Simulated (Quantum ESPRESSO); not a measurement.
# Bands by layer and vacuum level of monolayer Bi2Te3, strain -1 %

Aim: the bands that angle-resolved photoemission would see on monolayer Bi2Te3, strain -1 %, and the vacuum level. Spin–orbit coupling is left out of the bands unless a step names it.

Method: DFT, PBEsol, plane waves, norm-conserving PseudoDojo pseudopotentials, scalar-relativistic, in Quantum ESPRESSO 7.5.

### 1. Set-up

The cell holds 5 atoms: 3 Te and 2 Bi. Its edges and angles: a = 4.342 Å, b = 4.342 Å, c = 22.553 Å, α = 90.0°, β = 90.0°, γ = 120.0°. It derives from Bi2Te3. How the cell was made: sheets cut from a layered crystal; 1 sheet; biaxial strain (%): -1. Regions: L1, 1 atom (1 Te); L2, 1 atom (1 Bi); L3, 1 atom (1 Te); rest, 2 atoms (1 Bi and 1 Te). Vacuum lies along c.

### 2. Relaxing the atoms

Levels and vacuum steps follow bond lengths, so the atoms are relaxed first. A dispersion term is on.

Input file relax.in:

```
&control
  calculation = 'relax'
  prefix = 'pes'
  outdir = './tmp'
  pseudo_dir = './pp'
  tprnfor = .true.
  nstep = 45
  forc_conv_thr = 0.00117
/
&system
  ibrav = 0
  nat = 5
  ntyp = 2
  ecutwfc = 80.0
  ecutrho = 320.0
  occupations = 'smearing'
  nbnd = 47
  smearing = 'fd'
  degauss = 0.00147
  vdw_corr = 'dft-d3'
  dftd3_version = 4
/
&electrons
  conv_thr = 3e-08
  mixing_beta = 0.3
  electron_maxstep = 120
  mixing_mode = 'local-TF'
/
&ions
/
ATOMIC_SPECIES
Te 127.6000 Te.upf
Bi 208.9804 Bi.upf
CELL_PARAMETERS angstrom
 4.342140000 0.000000000 0.000000000
 -2.171070000 3.760403547 0.000000000
 0.000000000 0.000000000 22.553090333
ATOMIC_POSITIONS crystal
Te 0.333333333 0.666666667 0.667451339
Bi 0.000000000 0.000000000 0.590148769
Te 0.666666667 0.333333333 0.500000000
Bi 0.333333333 0.666666667 0.409851231
Te 0.000000000 0.000000000 0.332548661
K_POINTS automatic
6 6 1 0 0 0
```

Launch:

```bash
OMP_NUM_THREADS=1 mpirun -n 4 pw.x -nk 4 -in relax.in > relax.out
```

The program printed:

```text
Program PWSCF v.7.5 starts

     This program is part of the open-source Quantum ESPRESSO suite
     for quantum simulation of materials; please cite
         "P. Giannozzi et al., J. Phys.:Condens. Matter 21 395502 (2009);
         "P. Giannozzi et al., J. Phys.:Condens. Matter 29 465901 (2017);
         "P. Giannozzi et al., J. Chem. Phys. 152 154105 (2020);
          URL
     in publications or presentations arising from this work. More details at

     Parallel version (MPI & OpenMP), running on       4 processor cores
     Number of MPI processes:                 4
     Threads/MPI process:                     1

     MPI processes distributed on     1 nodes
     136143 MiB available memory on the printing compute node when the environment starts

     Current dimensions of program PWSCF are:
     Max number of different atomic species (ntypx) = 10
     Max number of k-points (npk) =  40000
     Max angular momentum in pseudopotentials (lmaxx) =  4
     Message from routine setup:
     using ibrav=0 with symmetry is DISCOURAGED, use correct ibrav instead

     K-points division:     npool     =       4
     Subspace diagonalization in iterative solution of the eigenvalue problem:
     a serial algorithm will be used

     G-vector sticks info
     --------------------
     sticks:   dense  smooth     PW     G-vecs:    dense   smooth      PW
     Sum        1495    1495    421               240405   240405   35541

     Using Slab Decomposition

     bravais-lattice index     =            0
     lattice parameter (alat)  =       8.2055  a.u.
     unit-cell volume          =    2485.0832 (a.u.)^3
     number of atoms/cell      =            5
     number of atomic types    =            2
     number of electrons       =        78.00
     number of Kohn-Sham states=           47
     kinetic-energy cutoff     =      80.0000  Ry
     charge density cutoff     =     320.0000  Ry
     scf convergence threshold =      3.0E-08
     mixing beta               =       0.3000
     number of iterations used =            8  local-TF  mixing
     energy convergence thresh.=      1.0E-04
     force convergence thresh. =      1.2E-03
     Exchange-correlation= PBESOL
                           (   1   4  10   8   0   0   0)
     nstep                     =           45

     celldm(1)=   8.205455  celldm(2)=   0.000000  celldm(3)=   0.000000
     celldm(4)=   0.000000  celldm(5)=   0.000000  celldm(6)=   0.000000

     crystal axes: (cart. coord. in units of alat)
               a(1) = (   1.000000   0.000000   0.000000 )
               a(2) = (  -0.500000   0.866025   0.000000 )
               a(3) = (   0.000000   0.000000   5.194003 )

     reciprocal axes: (cart. coord. in units 2 pi/alat)
               b(1) = (  1.000000  0.577350 -0.000000 )
               b(2) = (  0.000000  1.154701  0.000000 )
               b(3) = (  0.000000 -0.000000  0.192530 )

     PseudoPot. # 1 for Te read from file:
     ./pp/Te.upf
     Pseudo is Norm-conserving + core correction, Zval = 16.0
     Generated using ONCVPSP code by D. R. Hamann
     Using radial grid of 1294 points,  6 beta functions with:
                l(1) =   0
                l(2) =   0
                l(3) =   1
                l(4) =   1
                l(5) =   2
                l(6) =   2

     PseudoPot. # 2 for Bi read from file:
     ./pp/Bi.upf
     Pseudo is Norm-conserving + core correction, Zval = 15.0
     Generated using ONCVPSP code by D. R. Hamann
     Using radial grid of 1472 points,  6 beta functions with:
                l(1) =   0
                l(2) =   0
                l(3) =   1
                l(4) =   1
                l(5) =   2
                l(6) =   2

     atomic species   valence    mass     pseudopotential
     Te               16.00   127.60000     Te( 1.00)
     Bi               15.00   208.98040     Bi( 1.00)

     12 Sym. Ops., with inversion, found ( 6 have fractional translation)

   Cartesian axes

     site n.     atom                  positions (alat units)
         1        Te     tau(   1) = (  -0.0000000   0.5773503   3.4667446  )
         2        Bi     tau(   2) = (   0.0000000   0.0000000   3.0652348  )
         3        Te     tau(   3) = (   0.5000000   0.2886751   2.5970017  )
         4        Bi     tau(   4) = (  -0.0000000   0.5773503   2.1287687  )
         5        Te     tau(   5) = (   0.0000000   0.0000000   1.7272589  )

     --------------------------------------------
     DFT-D3 Dispersion Correction (3-body terms):
     --------------------------------------------
       Reference C6 values for interpolation:

         atom   Coordination number   C6
         Te         0.000           851.07
         Te         0.981           850.20
         Te         1.964           837.16
         Bi         0.000          1235.06
         Bi         0.982          1188.09
         Bi         1.966          1132.10
         Bi         2.950          1067.76

       Values used:

         atom   Coordination number  R0_AB[au]  C6      C8
         Te         2.846            3.676    837.16  84978.08
         Bi         5.432            3.890   1067.76 147315.96
         Te         4.740            3.676    837.16  84978.05
         Bi         5.432            3.890   1067.76 147315.96
         Te         2.846            3.676    837.16  84978.08

         Molecular C6 ( Ry / a.u.^6 ) =     23149.02

     number of k points=     7  Fermi-Dirac smearing, width (Ry)=  0.0015
                       cart. coord. in units 2pi/alat
        k(    1) = (   0.0000000   0.0000000   0.0000000), wk =   0.0555556
        k(    2) = (   0.0000000   0.1924501   0.0000000), wk =   0.3333333
        k(    3) = (   0.0000000   0.3849002   0.0000000), wk =   0.3333333
        k(    4) = (   0.0000000  -0.5773503   0.0000000), wk =   0.1666667
        k(    5) = (   0.1666667   0.2886751   0.0000000), wk =   0.3333333
        k(    6) = (   0.1666667   0.4811252   0.0000000), wk =   0.6666667
        k(    7) = (   0.3333333   0.5773503   0.0000000), wk =   0.1111111

     Dense  grid:   240405 G-vectors     FFT dimensions: (  48,  48, 243)

     Estimated max dynamical RAM per process >     357.77 MB

     Estimated total dynamical RAM >       1.23 GB

     Initial potential from superposition of free atoms

     starting charge      77.9979, renormalised to      78.0000

     negative rho (up, down):  4.803E-05 0.000E+00
     Starting wfcs are   45 randomized atomic wfcs +    2 random wfcs

     total cpu time spent up to now is        4.9 secs

     per-process dynamical memory:   210.9 Mb

[...]
atom    5 type  1   force =     0.00000000    0.00000000   -0.00173763

     Total force =     0.003734     Total SCF correction =     0.000030
     Energy error            =      9.1E-05 Ry
     Gradient error          =      2.0E-03 Ry/Bohr

     number of scf cycles    =   9
     number of bfgs steps    =   8

     energy             old  =    -955.9776532731 Ry
     energy             new  =    -955.9777440323 Ry

     CASE: energy            _new < energy            _old

     new trust radius        =       0.0062197000 bohr
     new conv_thr            =       0.0000000003 Ry

ATOMIC_POSITIONS (crystal)
[...]
Te               0.6666666670        0.3333333330        0.5000000000
Bi               0.3333333330        0.6666666670        0.4116792417
Te               0.0000000000        0.0000000000        0.3357988409

     XML data file
     NEW-OLD atomic charge density approx. for the potential

     negative rho (up, down):  7.274E-07 0.000E+00

[...]
per-process dynamical memory:   236.5 Mb

     Self-consistent Calculation

     iteration #  1     ecut=    80.00 Ry     beta= 0.30
[...]
Threshold (ethr) on eigenvalues was too large:
     Diagonalizing with lowered threshold

     Davidson diagonalization with overlap
     ethr =  2.83E-08,  avg # of iterations =  2.4

     negative rho (up, down):  5.135E-07 0.000E+00

     total cpu time spent up to now is     1000.0 secs

     total energy              =    -955.97776815 Ry
     estimated scf accuracy    <       0.00002049 Ry

     iteration #  2     ecut=    80.00 Ry     beta= 0.30
     Davidson diagonalization with overlap
     ethr =  2.63E-08,  avg # of iterations =  1.0

     negative rho (up, down):  5.278E-07 0.000E+00

     total cpu time spent up to now is     1010.4 secs

     total energy              =    -955.97776586 Ry
     estimated scf accuracy    <       0.00001055 Ry

     iteration #  3     ecut=    80.00 Ry     beta= 0.30
     Davidson diagonalization with overlap
     ethr =  1.35E-08,  avg # of iterations =  2.0

     negative rho (up, down):  6.047E-07 0.000E+00

     total cpu time spent up to now is     1020.4 secs

     total energy              =    -955.97776693 Ry
     estimated scf accuracy    <       0.00000027 Ry

     iteration #  4     ecut=    80.00 Ry     beta= 0.30
     Davidson diagonalization with overlap
     ethr =  3.47E-10,  avg # of iterations =  2.9

     negative rho (up, down):  6.291E-07 0.000E+00

     total cpu time spent up to now is     1031.1 secs

     total energy              =    -955.97776694 Ry
     estimated scf accuracy    <       0.00000007 Ry

     iteration #  5     ecut=    80.00 Ry     beta= 0.30
     Davidson diagonalization with overlap
     ethr =  9.43E-11,  avg # of iterations =  2.0

     negative rho (up, down):  3.547E-07 0.000E+00

     total cpu time spent up to now is     1041.7 secs

     total energy              =    -955.97776694 Ry
     estimated scf accuracy    <       0.00000002 Ry

     iteration #  6     ecut=    80.00 Ry     beta= 0.30
     Davidson diagonalization with overlap
     ethr =  3.03E-11,  avg # of iterations =  1.6

     negative rho (up, down):  2.251E-07 0.000E+00

     total cpu time spent up to now is     1052.2 secs

     total energy              =    -955.97776695 Ry
     estimated scf accuracy    <          4.2E-09 Ry

     iteration #  7     ecut=    80.00 Ry     beta= 0.30
     Davidson diagonalization with overlap
     ethr =  5.38E-12,  avg # of iterations =  2.0

     total cpu time spent up to now is     1063.1 secs

     total energy              =    -955.97776695 Ry
     estimated scf accuracy    <          1.2E-09 Ry

     iteration #  8     ecut=    80.00 Ry     beta= 0.30
     Davidson diagonalization with overlap
     ethr =  1.53E-12,  avg # of iterations =  2.3

     total cpu time spent up to now is     1070.5 secs

     End of self-consistent calculation

          k = 0.0000 0.0000 0.0000 ( 30007 PWs)   bands (ev):

[...]
2.6586   2.6586   3.4811   3.7100   3.7100   6.0056   6.1931

          k = 0.0000 0.1925 0.0000 ( 30074 PWs)   bands (ev):

[...]
3.0362   3.1612   3.8790   4.1307   4.5751   5.9667   6.3753

          k = 0.0000 0.3849 0.0000 ( 30058 PWs)   bands (ev):

[...]
3.3586   3.5423   4.4207   4.8295   5.1034   5.6325   6.8429

          k = 0.0000-0.5774 0.0000 ( 30052 PWs)   bands (ev):

[...]
3.3863   3.4186   4.5232   4.7988   5.0842   5.7720   6.9084

          k = 0.1667 0.2887 0.0000 ( 30010 PWs)   bands (ev):

[...]
3.4049   3.4196   4.1943   5.1369   5.1934   6.0878   6.1624

          k = 0.1667 0.4811 0.0000 ( 30022 PWs)   bands (ev):

[...]
-21.4622 -21.4519 -21.4483 -21.4435 -21.4414 -21.4356 -21.4343 -21.4317
   -21.4300 -10.2020  -9.8637  -9.0898  -8.5465  -8.2676  -3.2439  -2.4874
    -2.0440  -1.8334  -1.2185  -0.8091   0.1189   0.5016   0.8281   2.9789
     3.4492   3.6222   4.7070   5.3437   5.5767   5.7768   7.0437

          k = 0.3333 0.5774 0.0000 ( 29898 PWs)   bands (ev):

   -34.8667 -34.8620 -34.8620 -34.8613 -34.8613 -34.8611 -34.8611 -34.8465
   -34.8465 -34.8465 -34.8465 -34.8381 -34.8381 -34.8293 -34.8293 -21.4596
   -21.4596 -21.4577 -21.4515 -21.4383 -21.4380 -21.4380 -21.4370 -21.4315
   -21.4315  -9.4179  -9.4179  -9.1477  -8.9665  -8.9665  -3.1313  -2.6845
    -2.6845  -1.9834  -1.2285  -1.2285  -0.0745   0.6904   0.6904   3.1031
     3.7491   3.7491   5.1169   5.7249   5.7249   7.4961   7.4961

     the Fermi energy is     1.5154 ev

!    total energy              =    -955.97776695 Ry
     estimated scf accuracy    <          1.2E-10 Ry
     smearing contrib. (-TS)   =      -0.00000000 Ry
     internal energy E=F+TS    =    -955.97776695 Ry

     The total energy is F=E-TS. E is the sum of the following terms:
     one-electron contribution =   -3551.26315532 Ry
     hartree contribution      =    1787.49789001 Ry
     xc contribution           =    -232.14775023 Ry
     ewald contribution        =    1040.05609161 Ry
     DFT-D3 Dispersion         =      -0.12084302 Ry

     convergence has been achieved in   8 iterations

     Forces acting on atoms (cartesian axes, Ry/au):

     atom    1 type  1   force =     0.00000000    0.00000000    0.00051109
     atom    2 type  2   force =    -0.00000000    0.00000000   -0.00034677
     atom    3 type  1   force =     0.00000000    0.00000000    0.00000000
     atom    4 type  2   force =     0.00000000    0.00000000    0.00034677
     atom    5 type  1   force =     0.00000000   -0.00000000   -0.00051109

     Total force =     0.000873     Total SCF correction =     0.000049
     Energy error            =      2.3E-05 Ry
     Gradient error          =      5.1E-04 Ry/Bohr

     bfgs converged in  10 scf cycles and   9 bfgs steps
     (criteria: energy <  1.0E-04 Ry, force <  1.2E-03 Ry/Bohr)

     End of BFGS Geometry Optimization

     Final energy             =    -955.9777669500 Ry

     File ./tmp/pes.bfgs deleted, as requested
Begin final coordinates

ATOMIC_POSITIONS (crystal)
Te               0.3333333330        0.6666666670        0.6642011591
Bi               0.0000000000        0.0000000000        0.5883207583
Te               0.6666666670        0.3333333330        0.5000000000
Bi               0.3333333330        0.6666666670        0.4116792417
Te               0.0000000000        0.0000000000        0.3357988409
End final coordinates

     XML data file, charge density, pseudopotentials, collected wavefunctions

     Called by init_run:

     Called by electrons:

     Called by c_bands:

     Called by *egterg:

     Called by h_psi:
                                        0.00s GPU  (     653 calls)

     General routines

     Parallel routines

=------------------------------------------------------------------------------=
   JOB DONE.
=------------------------------------------------------------------------------=
```

Wall time 18 min (4 MPI ranks of Intel Xeon at 2.70GHz, shared host).

The steps of the relaxation:

| step | energy less that of the first step (eV) | largest force (eV/Å) |
| --- | --- | --- |
| 1 | 0.0000 | 0.2048 |
| 2 | -0.0016 | 0.1758 |
| 3 | -0.0031 | 0.1484 |
| 4 | -0.0050 | 0.1099 |
| 5 | -0.0071 | 0.0999 |
| 6 | -0.0093 | 0.1386 |
| 7 | -0.0107 | 0.1483 |
| 8 | -0.0120 | 0.1212 |
| 9 | -0.0132 | 0.0511 |
| 10 | -0.0135 | 0.0131 |

The atoms that moved most (Å):

| atom | dx | dy | dz | length |
| --- | --- | --- | --- | --- |
| Te1 | 0.000 | 0.000 | -0.073 | 0.073 |
| Te5 | 0.000 | 0.000 | 0.073 | 0.073 |
| Bi4 | 0.000 | 0.000 | 0.041 | 0.041 |
| Bi2 | 0.000 | 0.000 | -0.041 | 0.041 |

The relaxed structure:

```xyz
5
Lattice="4.3421 0.0000 0.0000 -2.1711 3.7604 0.0000 0.0000 0.0000 22.5531" Properties=species:S:1:pos:R:3
Te    0.0000    2.5069   14.9798
Bi    0.0000    0.0000   13.2684
Te    2.1711    1.2535   11.2765
Bi    0.0000    2.5069    9.2846
Te    0.0000    0.0000    7.5733
```

Numbers from this step:

```
free energy       : -13006.7401 eV
Fermi energy      : 1.515 eV
gap on the k-mesh : 0.9610 eV
```

The relaxation ends 2.7 meV an atom lower, with a largest force of 0.013 eV/Å.

(Continued in part 2 of 4.)

[Logs are printed without paths, hosts, clocks, repeated set-up lines and the standing remarks that a program may print on its own settings, such as how far it seeks lower states.]

[Hosts, paths, dates, database ids (printed as entryN), source tags and the programs' standing remarks are cut or masked in the printed files.]

[Maps of the electrostatic potential energy from the unnamed code leave out the sawtooth potential of an applied field or a dipole correction, so their vacuum need not be flat; work functions include it.]
